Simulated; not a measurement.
# How little is enough? Convergence of the optics of PbF2 (Fluorocronite)

Which mesh, basis and number of bands does the spectrum of PbF2 (Fluorocronite) need?

Main program and level: unnamed code; DFT, PBE, plane-wave PAW, default files, scalar-relativistic, independent-particle optical response without local fields.

The database entry behind the starting cell differs from later determinations by our own check (0.1 to 0.3 % short, probably kX units), so it need not match the best structure at ambient conditions.

### Step 1. The starting structure

It takes space group Fm-3m (No. 225, cubic). The conventional cell has a = 5.927 Å, b = 5.927 Å, c = 5.927 Å, α = 90.00°, β = 90.00°, γ = 90.00°. Nearest to Pb lie 8 F at 2.57 Å. F has 4 Pb at 2.57 Å nearest. Farther neighbours and most contacts between anions are not listed.

### Step 2. Ground state and bands

First the ground state: is it a metal or has it a gap?

The input, input.yaml:

```yaml
crystal:
  lattice:
    - [0.0, 2.96366, 2.96366]
    - [2.96366, 0.0, 2.96366]
    - [2.96366, 2.96366, 0.0]
  atoms:
    - { symbol: Pb, position: [0.0, 0.0, 0.0] }
    - { symbol: F, position: [0.75, 0.75, 0.75] }
    - { symbol: F, position: [0.25, 0.25, 0.25] }
kpoints:
  mp_grid: { grid: [7, 7, 7] }
  band_path:
    path:
      - [[0.0, 0.0, 0.0], [0.5, 0.0, 0.5], [0.5, 0.25, 0.75], [0.375, 0.375, 0.75], [0.0, 0.0, 0.0], [0.5, 0.5, 0.5], [0.625, 0.25, 0.625], [0.5, 0.25, 0.75], [0.5, 0.5, 0.5], [0.375, 0.375, 0.75]]
      - [[0.625, 0.25, 0.625], [0.5, 0.0, 0.5]]
    npoints: 5
scf:
  occupations: { method: fermi_dirac, width: 0.05 }
  n_extra_bands: 7
hamiltonian:
  xc: pbe
  pseudopotentials: { kind: paw }
output:
  forces: true
  stress: true
  populations: true
  write_bands: true
```

Run with:

```console
dft run input.yaml --threads 4 --pin off --max-ram 8192MiB --backend cpu --events-out ev --progress --plain --runs-dir out
```

The program printed:

```text
[...]
Crystal: 3 atoms, lattice volume = 52.061 Å³
Basis set: ecut = 420 eV, 965 PW (Γ), exchange–correlation on 60×60×60 points (8 copies of the dense FFT grid, shifted against one another)
Bands: 21, of which v1, the nominal top of the filled ones, is band 14 counted from 1 (13 counted from 0)
[...]
Space group: Fm-3m (ITA 225), of the structure as read, at distance tolerance 3.7e-5 Å
k-points: 20 of 343
[...]
preconditioner: auto → none  [insulator: Δε(μ)=4.460 eV  Ē_g=20.463 eV  σ=0.050 eV  W_gap=1.00  n_scr=14 (ndim 8)  ℏωp=27.2 eV  f_vac=0.132  D(μ)=0.00/eV (n_scr^D=0)  ε∞_Penn≈2.8]
[...]
SCF 1 converged in 6 iterations: F = -13524.695691 eV  dr2 = 4.16e-9
[...]
SCF converged after 6 iterations
Free energy (F): -13524.695691 eV
[...]
Fermi energy:    7.312598 eV
[...]
```

Elapsed: 1.4 s, on 4 threads of Arm Neoverse V1, shared host; peak memory 0.32 GiB; 3.3 s of CPU time.

There is a gap, 4.42 eV on the path, so no carriers' term is needed. The cell is left with a pressure of 2.7 GPa, as it stands unrelaxed at this level.

### Step 3. Spectrum

With the density converged, the vertical transitions are summed over the zone.

input.yaml, the sections that differ from step 2:

```yaml
kpoints:
  mp_grid: { grid: [7, 7, 7] }
scf:
  occupations: { method: fixed }
output:
  optics:
    e_range: [0, 15]
    de: 0.05
    sigma: 0.15
    nscf_kmesh: { grid: [10, 10, 10] }
    bands: { spectra_wanted_up_to: 15 }
# crystal, hamiltonian: as in step 2
```

The program printed:

```text
[...]
Crystal: 3 atoms, lattice volume = 52.061 Å³
Basis set: ecut = 420 eV, 965 PW (Γ)
Bands: 18, of which v1, the nominal top of the filled ones, is band 14 counted from 1 (13 counted from 0)
[...]
k-points: 20 of 343
[...]
SCF 1 converged in 9 iterations: F = -13524.695762 eV  dr2 = 2.98e-12
[...]
SCF converged after 9 iterations
Free energy (F): -13524.695762 eV
[...]
Fermi energy:    5.019579 eV
[...]
(head of the table of spectra)
# eps_inf(xx yy zz) = 3.722614 3.722614 3.722614
# eps_inf_bands = all
# eps_inf_summed_bands(xx yy zz) = 3.562048 3.562048 3.562048
# eps_inf_completed(xx yy zz) = 3.722614 3.722614 3.722614
# k_sum = mesh_cells
# eps2_relative_error = 0.0018
# eps_inf_relative_error = 0.0038
# f_sum_n_eff(xx yy zz) = 15.179222 15.179222 15.179222 of n_electrons = 28.000000
# f_sum_n_eff_momentum_only(xx yy zz) = 10.227893 10.227893 10.227893
# n_bands = 32
# n_bands_set_by = photon_energy
# valid_up_to_ev = 24.891122
# evaluated_top_ev = 52.350000
# all_electron_strengths = true
# band_completion = completed
# lanczos_steps = 8
# wanted_up_to_ev = 15.000000
# change_inside_cells = 0.0006 (estimated)
```

Elapsed: 6.1 s, on 4 threads; peak memory 0.63 GiB; 22 s of CPU time.

The Im ε, any direction by photon energy; read off at these points:

photon energy (eV), Im ε, any direction and a bar:
```
    4.250       0.00 
    4.500       0.14 #
    4.750       0.93 ####
    5.000       2.00 ########
    5.250       5.30 ######################
    5.450       6.98 #############################
    5.500       6.77 ############################
    5.750       4.18 #################
    6.000       2.05 ########
    6.250       2.81 ############
    6.500       3.54 ###############
    6.750       4.01 #################
    7.000       5.26 ######################
    7.150       6.07 #########################
    7.250       5.44 ######################
    7.500       3.57 ###############
    7.750       6.36 ##########################
    7.850       7.26 ##############################
    8.000       5.99 #########################
    8.250       4.23 #################
    8.500       2.30 ##########
    8.750       1.60 #######
    9.000       1.79 #######
    9.250       3.07 #############
    9.450       4.90 ####################
    9.500       4.85 ####################
    9.750       2.89 ############
   10.000       1.64 #######
   10.250       1.87 ########
   10.500       1.41 ######
   10.750       1.53 ######
   11.000       2.53 ##########
   11.250       1.74 #######
   11.500       1.10 #####
   11.750       0.89 ####
   12.000       0.75 ###
   12.250       0.63 ###
   12.500       0.77 ###
   12.750       1.23 #####
   13.000       1.69 #######
   13.250       1.51 ######
   13.500       1.16 #####
   13.750       1.10 #####
   14.000       1.13 #####
   14.250       0.66 ###
   14.500       0.42 ##
   14.750       0.35 #
   15.000       0.30 #
```

The most distinct maxima of the Im ε, any direction lie at 5.45, 7.15, 7.85, 9.45 and 11.00 eV, the highest at 7.85 eV. 

### Step 4. K-mesh of the sum at mesh points

A plain sum over mesh points converges slowly, because sharp features of the joint density of states are sampled at few places.

input.yaml, as its differences from that of step 3:

```diff
@@ -21,3 +21,4 @@
     sigma: 0.15
-    nscf_kmesh: { grid: [10, 10, 10] }
+    nscf_kmesh: { grid: [4, 4, 4] }
+    kdotp_interpolation: "off"
     bands: { spectra_wanted_up_to: 15 }
```

The other runs of the series differ from it in this setting alone.

```csv
k-mesh of the sum at mesh points,"electronic dielectric constant ε∞, mean over x, y and z (by symmetry where fewer were run)",against the last (%),curve against the last (%),time,memory (GiB)
4×4×4,3.73,+0.16,41.0,2.1 s,0.3
5×5×5,3.724,+0.00,32.9,1.9 s,0.3
7×7×7,3.724,+0.00,15.2,2.3 s,0.32
10×10×10,3.724,-0.00,5.7,4.1 s,0.38
13×13×13,3.724,+0.00,3.6,5.4 s,0.45
17×17×17,3.724,+0.00,0.0,10 s,0.61
```

The curve's departure is the area between Im ε of a run and of the last, over the area under the last, as far as both reach. Times are for 4 threads of Arm Neoverse V1, shared host.

The Im ε has structure finer than the step of the table below, so its rows give means over 0.5 eV, whole bins alone (the curve runs from 0 to 15 eV). Peaks (eV: height): 4×4×4 5.30: 9.26, 6.05: 6.42, 7.00: 10.5, 7.95: 6.88, 8.75: 4.92, 9.80: 4.46, 10.50: 2.75; 10×10×10 5.45: 6.92, 7.15: 6.51, 7.85: 7.23, 9.45: 5.08, 10.95: 2.52, 13.00: 1.67; 17×17×17 5.40: 6.95, 7.15: 5.99, 7.85: 7.21, 9.45: 4.92, 11.00: 2.56, 13.05: 1.78.

The runs together. Table of Im ε by photon energy; means over each step:

| photon energy (eV) | 4×4×4 | 10×10×10 | 17×17×17 |
| --- | --- | --- | --- |
| 3.5 | 0 | 0 | 0 |
| 4.0 | 0.00123 | 8.0e-5 | 3.6e-5 |
| 4.5 | 0.679 | 0.282 | 0.270 |
| 5.0 | 2.48 | 2.47 | 2.42 |
| 5.5 | 4.50 | 6.03 | 6.08 |
| 6.0 | 4.58 | 2.57 | 2.60 |
| 6.5 | 1.41 | 3.58 | 3.48 |
| 7.0 | 7.58 | 5.15 | 5.15 |
| 7.5 | 3.32 | 4.36 | 4.44 |
| 8.0 | 5.46 | 5.92 | 5.92 |
| 8.5 | 3.06 | 2.47 | 2.55 |
| 9.0 | 2.31 | 1.99 | 1.93 |
| 9.5 | 2.96 | 4.17 | 4.16 |
| 10.0 | 2.50 | 1.93 | 1.90 |
| 10.5 | 2.00 | 1.48 | 1.51 |
| 11.0 | 1.52 | 2.14 | 2.16 |
| 11.5 | 1.39 | 1.22 | 1.18 |
| 12.0 | 0.483 | 0.731 | 0.744 |
| 12.5 | 1.45 | 0.840 | 0.827 |
| 13.0 | 1.35 | 1.55 | 1.58 |
| 13.5 | 1.24 | 1.24 | 1.21 |
| 14.0 | 0.994 | 1.06 | 1.02 |
| 14.5 | 0.401 | 0.389 | 0.443 |

Even the cheapest run, 4×4×4, lies within 1 % of the last. The whole curve is within 5 % from 13×13×13 on.

### Step 5. K-mesh with k·p interpolation

Interpolation inside the mesh's cells should converge on much coarser meshes.

input.yaml, as its differences from that of step 4:

```diff
@@ -22,3 +22,2 @@
     nscf_kmesh: { grid: [4, 4, 4] }
-    kdotp_interpolation: "off"
     bands: { spectra_wanted_up_to: 15 }
```

The other runs of the series differ from it in this setting alone.

| k-mesh with k·p interpolation | electronic dielectric constant ε∞, mean over x, y and z (by symmetry where fewer were run) | against the last (%) | main peak (eV) | curve against the last (%) | time | memory (GiB) |
| --- | --- | --- | --- | --- | --- | --- |
| 4×4×4 | 3.724 | +0.01 | 7.85 | 0.2 | 2.3 s | 0.45 |
| 6×6×6 | 3.724 | +0.02 | 7.85 | 0.1 | 3.5 s | 0.49 |
| 8×8×8 | 3.724 | +0.02 | 7.85 | 0.0 | 5.8 s | 0.55 |
| 10×10×10 | 3.723 | -0.02 | 7.85 | 0.1 | 6.1 s | 0.63 |
| 14×14×14 | 3.723 | +0.00 | 7.85 | 0.0 | 12 s | 0.85 |

Times are for 4 threads of Arm Neoverse V1, shared host.

The Im ε has structure finer than the step of the table below, so its rows give means over 0.5 eV, whole bins alone (the curve runs from 0 to 15 eV). Peaks (eV: height): 4×4×4 5.45: 6.97, 7.15: 6.06, 7.85: 7.27, 9.45: 4.91, 11.00: 2.53, 13.05: 1.72; 8×8×8 5.45: 6.98, 7.15: 6.07, 7.85: 7.27, 9.45: 4.90, 11.00: 2.53, 13.05: 1.73; 14×14×14 5.45: 6.98, 7.15: 6.07, 7.85: 7.27, 9.45: 4.90, 11.00: 2.53, 13.05: 1.73.

The runs together. Im ε against photon energy; means over each step:

| photon energy (eV) | 4×4×4 | 8×8×8 | 14×14×14 |
| --- | --- | --- | --- |
| 4.0 | 3.5e-5 | 3.5e-5 | 3.5e-5 |
| 4.5 | 0.269 | 0.269 | 0.269 |
| 5.0 | 2.42 | 2.42 | 2.43 |
| 5.5 | 6.06 | 6.07 | 6.07 |
| 6.0 | 2.60 | 2.60 | 2.60 |
| 6.5 | 3.49 | 3.50 | 3.50 |
| 7.0 | 5.13 | 5.14 | 5.14 |
| 7.5 | 4.41 | 4.42 | 4.42 |
| 8.0 | 5.94 | 5.93 | 5.93 |
| 8.5 | 2.54 | 2.54 | 2.54 |
| 9.0 | 1.94 | 1.94 | 1.94 |
| 9.5 | 4.17 | 4.17 | 4.16 |
| 10.0 | 1.90 | 1.90 | 1.90 |
| 10.5 | 1.51 | 1.51 | 1.51 |
| 11.0 | 2.16 | 2.16 | 2.16 |
| 11.5 | 1.18 | 1.18 | 1.18 |
| 12.0 | 0.747 | 0.749 | 0.748 |
| 12.5 | 0.827 | 0.828 | 0.828 |
| 13.0 | 1.57 | 1.57 | 1.57 |
| 13.5 | 1.21 | 1.21 | 1.21 |
| 14.0 | 1.03 | 1.03 | 1.03 |
| 14.5 | 0.444 | 0.444 | 0.444 |

Even the cheapest run, 4×4×4, lies within 1 % of the last. The whole curve is within 5 % from 4×4×4 on.

### Step 6. Number of bands

Each empty band adds transitions at higher energy and a little to the static response.

input.yaml, as its differences from that of step 5:

```diff
@@ -21,3 +21,3 @@
     sigma: 0.15
-    nscf_kmesh: { grid: [4, 4, 4] }
-    bands: { spectra_wanted_up_to: 15 }
+    nscf_kmesh: { grid: [10, 10, 10] }
+    bands: { spectra_wanted_up_to: 6 }
```

The other runs of the series differ from it in this setting alone.

```csv
number of bands,ε∞ from the summed bands alone,against the last (%),main peak (eV),time,memory (GiB)
21 bands,3.354,-9.33,7.85,5.6 s,0.52
26 bands,3.477,-6.00,7.85,6.1 s,0.58
32 bands,3.562,-3.72,7.85,6.1 s,0.63
47 bands,3.656,-1.18,7.85,7.6 s,0.72
71 bands,3.7,+0.00,7.85,9.6 s,0.82
```

Times are for 4 threads of Arm Neoverse V1, shared host.

The runs together. Im ε against photon energy; read off at these points:

```
photon energy (eV)  21 bands  32 bands = 71 bands
             4.250    4.8e-4               4.9e-4
             4.500     0.135                0.136
             4.750     0.930                0.929
             5.000      2.00                 2.00
             5.250      5.31                 5.30
             5.450      6.99                 6.98
             5.500      6.78                 6.77
             5.750      4.18                 4.18
             6.000      2.05                 2.05
             6.250      2.81                 2.81
             6.500      3.54                 3.54
             6.750      4.01                 4.01
             7.000      5.26                 5.26
             7.150      6.07                 6.07
             7.250      5.44                 5.44
             7.500      3.57                 3.57
             7.750      6.36                 6.36
             7.850      7.26                 7.26
             8.000      6.00                 5.99
             8.250      4.23                 4.23
```

The last two runs still differ by 1.2 %, so the number of bands isn't converged to 1 % within this series. With the program's estimate for the higher bands added, the runs give 3.722 to 3.724, so the estimate removes most of this error.

### Step 7. Basis size

The basis has to describe filled and empty states alike.

input.yaml, as its differences from that of step 6:

```diff
@@ -16,2 +16,4 @@
   pseudopotentials: { kind: paw }
+basis:
+  ecutwfc: 230.0
 output:
@@ -22,2 +24,2 @@
     nscf_kmesh: { grid: [10, 10, 10] }
-    bands: { spectra_wanted_up_to: 6 }
+    bands: { spectra_wanted_up_to: 15 }
```

The other runs of the series differ from it in this setting alone.

| basis size | electronic dielectric constant ε∞, mean over x, y and z (by symmetry where fewer were run) | against the last (%) | main peak (eV) | curve against the last (%) | time | memory (GiB) |
| --- | --- | --- | --- | --- | --- | --- |
| 230 eV | 3.575 | -3.98 | 8.06 | 17.3 | 4.3 s | 0.56 |
| 290 eV | 3.678 | -1.20 | 7.91 | 6.0 | 4.5 s | 0.58 |
| 360 eV | 3.719 | -0.10 | 7.85 | 0.4 | 5.8 s | 0.61 |
| 420 eV | 3.723 | -0.01 | 7.85 | 0.1 | 6.1 s | 0.63 |
| 520 eV | 3.723 | -0.00 | 7.85 | 0.1 | 8.8 s | 0.66 |
| 670 eV | 3.723 | +0.00 | 7.85 | 0.0 | 12 s | 0.72 |

Times are for 4 threads of Arm Neoverse V1, shared host.

From 360 eV on, the result stays within 1 % of the last run, at 49 % of its time. The whole curve is within 5 % from 360 eV on.

### Step 8. K-mesh of the static perturbation run

This series holds local fields and the functional's kernel, unlike the sums above. Perturbation theory needs no empty bands, but the field response converges with the mesh more slowly than the energy.

input.yaml, the sections that differ from step 7:

```yaml
kpoints:
  mp_grid: { grid: [4, 4, 4] }
dielectric:
  field_mesh: kpoints
# crystal, scf, hamiltonian: as in step 7
# basis: removed
# output: removed
```

The other runs of the series differ from it in this setting alone.

| k-mesh of the static perturbation run | electronic dielectric constant ε∞, mean over x, y and z (by symmetry where fewer were run) | against the last (%) | time | memory (GiB) |
| --- | --- | --- | --- | --- |
| 4×4×4 | 3.308 | -0.62 | 1.5 s | 0.34 |
| 5×5×5 | 3.325 | -0.11 | 1.9 s | 0.36 |
| 7×7×7 | 3.329 | -0.01 | 3.6 s | 0.42 |
| 9×9×9 | 3.329 | +0.00 | 6.3 s | 0.51 |

Times are for 4 threads of Arm Neoverse V1, shared host.

Even the cheapest run, 4×4×4, lies within 1 % of the last.

### Step 9. Results

```yaml
k_mesh_of_the_sum_at_mesh_points: 4×4×4 (3.730, 2.1 s)
k_mesh_with_k_p_interpolation: 4×4×4 (3.724, 2.3 s)
number_of_bands: not converged (3.700, 9.6 s)
basis_size: 360 eV (3.719, 5.8 s)
k_mesh_of_the_static_perturbation_run: 4×4×4 (3.308, 1.5 s)
```

What this shows: Settings that hold the static response within 1 %: basis size: 360 eV; k-mesh of the static perturbation run: 4×4×4; k-mesh of the sum at mesh points: 4×4×4; k-mesh with k·p interpolation: 4×4×4. Not converged here: number of bands (summed bands alone). The static response is most sensitive to the number of bands (summed bands alone), where the cheapest run is off by 9.3 %. For the whole curve within 5 %: k-mesh of the sum at mesh points: 13×13×13; k-mesh with k·p interpolation: 4×4×4; basis size: 360 eV. Converging each setting alone doesn't prove that they hold together. Convergence concerns the numerics only. In the base spectrum excitons and phonon-assisted transitions are missing, and so are local fields; PBE gaps are as a rule too small, which pulls the onset down and ε∞ up, while the missing spin-orbit coupling works the other way with such heavy atoms. In the base run ε includes the program's bounded estimate of what the bands above those summed add. Spin-orbit coupling is left out although heavy atoms are present.

[Logs are printed without paths, hosts, clocks, repeated set-up lines and the standing remarks that a program may print on its own settings, such as how far it seeks lower states.]

[Hosts, paths, dates, database ids (printed as entryN), source tags and the programs' standing remarks are cut or masked in the printed files.]
